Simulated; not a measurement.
# MgF2 (P4_2/mnm): Al_Mg, q = +1, part 2 of 2

Wanted: the geometry of Al_Mg at charge +1 in MgF2 (P4_2/mnm), and the states that it brings. We take a cell of 72 host atoms with 1 Mg taken out and 1 Al put in.

Plane-wave PAW DFT, PBEsol; relaxation and single points of a defect supercell at fixed charge in a uniform background.

So far: Starting point; Relaxation, PBEsol.

### 3. Single point on the relaxed structure

Level of this step: plane-wave PAW DFT, PBEsol; single point of a charged defect supercell on the structure relaxed with PBEsol; PAW set soft_1.

Defect states can disperse in a cell of this size, so the energy is taken again at a 2×2×2 shifted mesh, on the relaxed structure. This run also reports how far each state near the gap is spread.

The sampling is now a 2×2×2 shifted mesh.

qp1.point/input.yaml

```yaml
crystal:
  checkpoint: "../qp1.relax.run"
  host: checkpoint
total_charge: 1
basis:
  ecutwfc: 420
  xc_grid: 2
hamiltonian:
  xc: pbesol
  pseudopotentials: { kind: paw, paw: { folder: soft_1 }, xc_functional: pbe }
kpoints:
  mp_grid: { grid: [2, 2, 2], shift: [0.5, 0.5, 0.5] }
scf:
  occupations: { method: fermi_dirac, width: 0.01 }
  max_iter: 80
output:
  forces: true
  eigenvalues: true
  charged_corrections:
    epsilon: [2.03, 2.03, 2.06]
    static_epsilon: [5.73, 5.73, 4.84]
    defect_position: [0.5, 0.5, 0.666667]
  eigenstates: { localisation: true }
  populations: true
  band_densities: [{ bands: [v1, v1] }, { bands: [c1, c1] }]
  write_density: true
  write_potential: true
  volumetric_format: npy
  elf: true
checkpoint:
  read: "../qp1.relax.run"
  write: "../qp1.point.run"
  compress: false
  write_wavefunctions: false
  write_every: 100000
```

On the command line:

```console
dft run input.yaml --threads 4 --pin off --max-ram 7536MiB --backend cpu --events-out ev --progress --plain --runs-dir out
```

Numbers of over 12 decimals in the logs are rounded to 6 here.

Log:

```text
[...]
Warning: at least one further symmetry operation maps every atom of the structure, as the run holds it, onto an atom to within 2.90e-5 (fractional), and is not used: no operation is sought that the atoms, as the run holds them, miss by more than 2.00e-5, [...]
crystal.checkpoint: the structure is that of <dir>, a `relax` run, at its step 6: its result, under pbesol at a charge of 1 e; 72 atoms read, 0 with a starting moment; crystal.structure_sha256 for this input is
[...]
Crystal: 72 atoms, lattice volume = 791.292 Å³
Basis set: ecut = 420 eV, 15483 PW (Γ), exchange–correlation on 128×128×128 points (8 copies of the dense FFT grid, shifted against one another)
Bands: 356, of which v1, the nominal top of the filled ones, is band 284 counted from 1 (283 counted from 0)
Symmetry: 1 space group operations
[...]
k-points: 4 of 8 (time reversal used)
[...]
iter 1 solved again at ethr=3.25e-8 eV; its pass at ethr=3.10e-3 eV (dr2=1.85e-4 eV) is discarded
[...]
SCF iter   3: F=-83049.333551 eV  HF=-83049.333551 eV  |F-HF|=2.39e-9  |Δ(HF+E_count)|=   5.32e-7  Δρ=2.34e-6  dr2=1.89e-8  ethr=1.76e-11  ⟨swp⟩=10.5  Hψ=9137  notcnv=0
SCF 1 converged in 3 iterations: F = -83049.333551 eV  dr2 = 1.89e-8
[...]
SCF converged after 3 iterations
Free energy (F): -83049.333551 eV
[...]
Internal energy: -83049.333551 eV  (E = F + TS)
E sigma→0 (E₀):  -83049.333551 eV
Fermi energy:    5.858188 eV
[...]
--- Forces (eV/Å), atoms counted from 1 ---
  atom   1  Mg    -0.00087022    -0.00086467    -0.00021990
  atom   2  Mg     0.00038517     0.00015311     0.00053037
  [... 12 atoms left out ...]
  atom  15  F      0.00091986     0.00093220     0.00013809
  [... 12 atoms left out ...]
  atom  28  F      0.00057067    -0.00088348    -0.00124844
  [... 5 atoms left out ...]
  atom  34  F      0.00035666    -0.00071776     0.00144573
  [... 13 atoms left out ...]
  atom  48  F     -0.00074173     0.00051666    -0.00123768
  [... 4 atoms left out ...]
  atom  53  F     -0.00040735    -0.00003067     0.00025688
  atom  54  F     -0.00080804     0.00038111     0.00132772
  [... 1 atom left out ...]
  atom  56  Mg    -0.00007473    -0.00010388    -0.00020882
  [... 5 atoms left out ...]
  atom  62  Mg    -0.00006159     0.00026771     0.00066647
  [... 5 atoms left out ...]
  atom  68  Al     0.00048621     0.00062482    -0.00011390
  [... 2 atoms left out ...]
  atom  71  F     -0.00092708    -0.00113157    -0.00002923
  [... 1 atom left out ...]
  max |Σ_I F_I| component: 8.51e-6 eV/Å
[...]
F Makov-Payne    = n/a  (the rows are of the electrons' constant alone; dft place-levels tells what screens the charge)
[...]
--- Band table (eV) ---
[...]
[... further k-points left out ...]
--- Löwdin populations: 72 sites ---
  site symbol       q [e]
     0     Mg      8.3418
     1     Mg      8.3414
  [... 12 atoms left out ...]
    14      F      7.6132
  [... 12 atoms left out ...]
    27      F      7.6135
  [... 5 atoms left out ...]
    33      F      7.6135
  [... 13 atoms left out ...]
    47      F      7.6135
  [... 4 atoms left out ...]
    52      F      7.7706
    53      F      7.6135
  [... 1 atom left out ...]
    55     Mg      8.3279
  [... 5 atoms left out ...]
    61     Mg      8.3279
  [... 5 atoms left out ...]
    67     Al      1.6027
  [... 2 atoms left out ...]
    70      F      7.6132
  [... 1 atom left out ...]
  spilling = 0.004308 (of n_electrons = 568.000000)
--- Band densities, each state counted as filled ---
  window                                       electrons  max residual (eV)  cut levels
  bands: [v1, v1]                               2.000000            9.5e-10           0
  bands: [c1, c1]                               2.000000             2.7e-4           0
```

Run time: 64 s. Hardware: 4 threads of Arm Neoverse V2, shared host; peak memory 4.8 GiB; 4.2 min of CPU time.

Under PBEsol at a 2×2×2 shifted mesh the largest force component on this structure is 0.00 eV/Å.

From eigenstates.tsv, first k-point; energies on the run's zero. The participation number counts the atoms that a state is spread over, of 72; bands count from 0.

```csv
spin,band,energy (eV),occupation,participation,largest share on,share
both,278,1.867,2.00,27.3,F17,0.07
both,279,1.867,2.00,30.2,F33,0.06
both,280,1.931,2.00,27.3,F41,0.06
both,281,1.945,2.00,32.4,F63,0.06
both,282,1.946,2.00,21.8,F11,0.10
both,283,2.135,2.00,39.1,F24,0.04
both,284,9.580,0.00,68.2,Al68,0.02
both,285,10.750,0.00,53.2,Al68,0.04
both,286,10.887,0.00,56.3,F23,0.03
both,287,10.913,0.00,65.0,F22,0.03
both,288,11.825,0.00,52.9,F11,0.04
```

Under PBEsol at the first k-point of a 2×2×2 shifted mesh, the highest filled state is spread over 39 of 72 atoms, and the lowest empty one, 7.45 eV above it, is spread over 68 of 72 atoms.

Valence electrons by atom (Löwdin), nearest atoms first, with the excess over far atoms of the same element, which can also hold differences between inequivalent host sites (the log counts sites from 0):

```csv
atom,distance from the centre (Å),electrons,excess
Al68,0.01,1.603,-
F48,1.83,7.614,-0.160
F54,1.83,7.614,-0.160
F28,1.84,7.614,-0.160
F15,1.84,7.613,-0.161
F34,1.84,7.614,-0.160
F71,1.84,7.613,-0.161
Mg62,3.07,8.328,-0.014
```

Smooth density of the highest filled band in the ab plane at fractional z = 0.667, through the centre, with atoms of Mg and F and Al within 0.45 Å of it.

Ten steps, logarithmic in the rise over the least value, from '0' (-0.01 × 1e-2 Å⁻³) to '9' (9.84 × 1e-2 Å⁻³), each cell a mean:
```
00000001110000000000111000
00000013431000000001354100
00000025873200000013697210
00000025898410000002699841
00000001377310000001249741
00122000133200000000035421
02465100011000011000011110
02697420000000135200000000
01469731000000124530000000
00047531000000002420000000
00013210000000001110000000
00000000000000000000000000
00000000000000000000111000
00000001220000000001354100
00000001452100000002587310
00000001245200000001478731
00000000023100000000138731
01232100000000112100024320
02576100000000246410001100
03698531000000269752000000
02469952000000146984100000
00037641000000003653100000
00013310000000001221000000
00000000000000000000000000
```
Columns run along a (9.3 Å), rows up along b (9.3 Å). Atoms in or near the plane, at fractional coordinates: Mg at (0.00, 0.00), F at (0.36, 0.36), F at (0.15, 0.16), Mg at (0.00, 0.50), F at (0.35, 0.85), F at (0.15, 0.65), Mg at (0.50, 0.00), F at (0.85, 0.35), F at (0.65, 0.15), Al at (0.50, 0.50), F at (0.84, 0.85), F at (0.64, 0.64).

Smooth density of the lowest empty band in the ab plane at fractional z = 0.667, through the centre, with atoms of Mg and F and Al within 0.45 Å of it.

Ten steps, logarithmic in the rise over the least value, from '0' (0.04 × 1e-2 Å⁻³) to '9' (4.34 × 1e-2 Å⁻³), each cell a mean:
```
33444333333233344433333333
34444331000233444433100133
44444321564034444432056313
44444322786034444442388503
33333320563034444443166303
33222232111344433444311123
32023023333444311134443333
32268513444554247623444444
42278503445565369842444444
32134223455666447622444444
32221234556666543223444443
43343344456655565444444433
33444443345555666544333333
34444432254466665543111123
44444431698356655442167413
44444442588335554442288503
33344443243134444443055313
33222344422344432233200123
32034134444444303312333333
32268613444443227850344444
42268503444444227750334444
43123013444443203311334444
33321233444432222123344433
43343333344334334333334433
```
Columns run along a (9.3 Å), rows up along b (9.3 Å). Atoms in or near the plane, at fractional coordinates: Mg at (0.00, 0.00), F at (0.36, 0.36), F at (0.15, 0.16), Mg at (0.00, 0.50), F at (0.35, 0.85), F at (0.15, 0.65), Mg at (0.50, 0.00), F at (0.85, 0.35), F at (0.65, 0.15), Al at (0.50, 0.50), F at (0.84, 0.85), F at (0.64, 0.64).

Valence density in the ab plane at fractional z = 0.667, through the centre, with atoms of Mg and F and Al within 0.45 Å of it. It is the smooth field of the valence electrons, not physical close to the nuclei.

Ten steps, logarithmic in the rise over the least value, from '0' (0 e/Å³) to '9' (23 e/Å³), each cell a mean:
```
86100000011378610000000037
31000001332123100000133212
00000013675210000001367520
00000014786310000001478630
00000013565200000001366520
00011111232000000100123200
00245310000000023321000000
01478520000000257741000000
01478620000000258852000000
11355310000001246641000000
74122100000000123210000026
97200000000000011000000048
86100000111100000000001137
41000001354210000000133313
00000003687410000001367521
00000013687410000001478630
00000002454200000001356520
00011100121000001111122200
00245310000000024431000000
01478630000000147762000000
01478630000000147862000000
11245310000001135531000000
64111100000256411110000025
97200000000499710000000049
```
Columns run along a (9.3 Å), rows up along b (9.3 Å). Atoms in or near the plane, at fractional coordinates: Mg at (0.00, 0.00), F at (0.36, 0.36), F at (0.15, 0.16), Mg at (0.00, 0.50), F at (0.35, 0.85), F at (0.15, 0.65), Mg at (0.50, 0.00), F at (0.85, 0.35), F at (0.65, 0.15), Al at (0.50, 0.50), F at (0.84, 0.85), F at (0.64, 0.64).

From the caveats of place-levels on the PBEsol run of this state at a 2×2×2 shifted mesh, each cut to its opening words:

- charge +1: it parts from the run at its places by a charge that spreads by about 3.8 Å along one vector (1.6 Å or more is wide), by its potential at epsilon [2.03, 2.03, [...]

### 4. Results

```json
{
  "charge": "+1",
  "total moment": "none, the run has no spin polarisation",
  "energy gained in the first finished relaxation of this state as set up": "2.25 eV, from the randomly displaced start",
  "largest displacement from the ideal sites": "0.18 Å",
  "neighbours of Al68": "F 1.83, F 1.83, F 1.83, F 1.83, F 1.84, F 1.84 Å",
  "move of Al68 off its site": "0.00 Å",
  "highest filled state at the first k-point": "spread over 39 of 72 atoms",
  "lowest empty state at the first k-point": "7.45 eV above it, spread over 68 of 72 atoms"
}
```

In words: At charge +1 the cell relaxes by 2.25 eV from its start (a figure that depends in part on that start) in its first finished relaxation; after the last one (PBEsol) atoms stand up to 0.18 Å from the ideal sites; at the first k-point the highest filled state is spread over 39 of 72 atoms and the lowest empty one lies 7.45 eV above it. place-levels (PBEsol) holds charge +1 at 0 μB, and puts (+1/0) at 6.94 eV (with band filling) above the valence top, with a gap of 6.89 eV. The energy fell by 2.250 eV from the randomly displaced start; against the sites as typed, F34 ends farthest off, by 0.18 Å, once the mean shift is taken out. Against a neutral run at the same places, place-levels reads the difference in charge as wide (3.78 Å where it is widest against the cell, wide from 1.59 Å); the carrier so read can be that of either run. Limits: PBEsol makes the gap too small and tends to spread out bound carriers.

[Logs are printed without paths, hosts, clocks, repeated set-up lines and the standing remarks that a program may print on its own settings, such as how far it seeks lower states.]

[Hosts, paths, dates, database ids (printed as entryN), source tags and the programs' standing remarks are cut or masked in the printed files.]

[A defect's name tells the site on which it was built; relaxed atoms can leave that site.]

[For some hosts the program warned that the k-mesh of the response run may be too coarse for force constants and the static dielectric constant; such warnings are not shown here.]
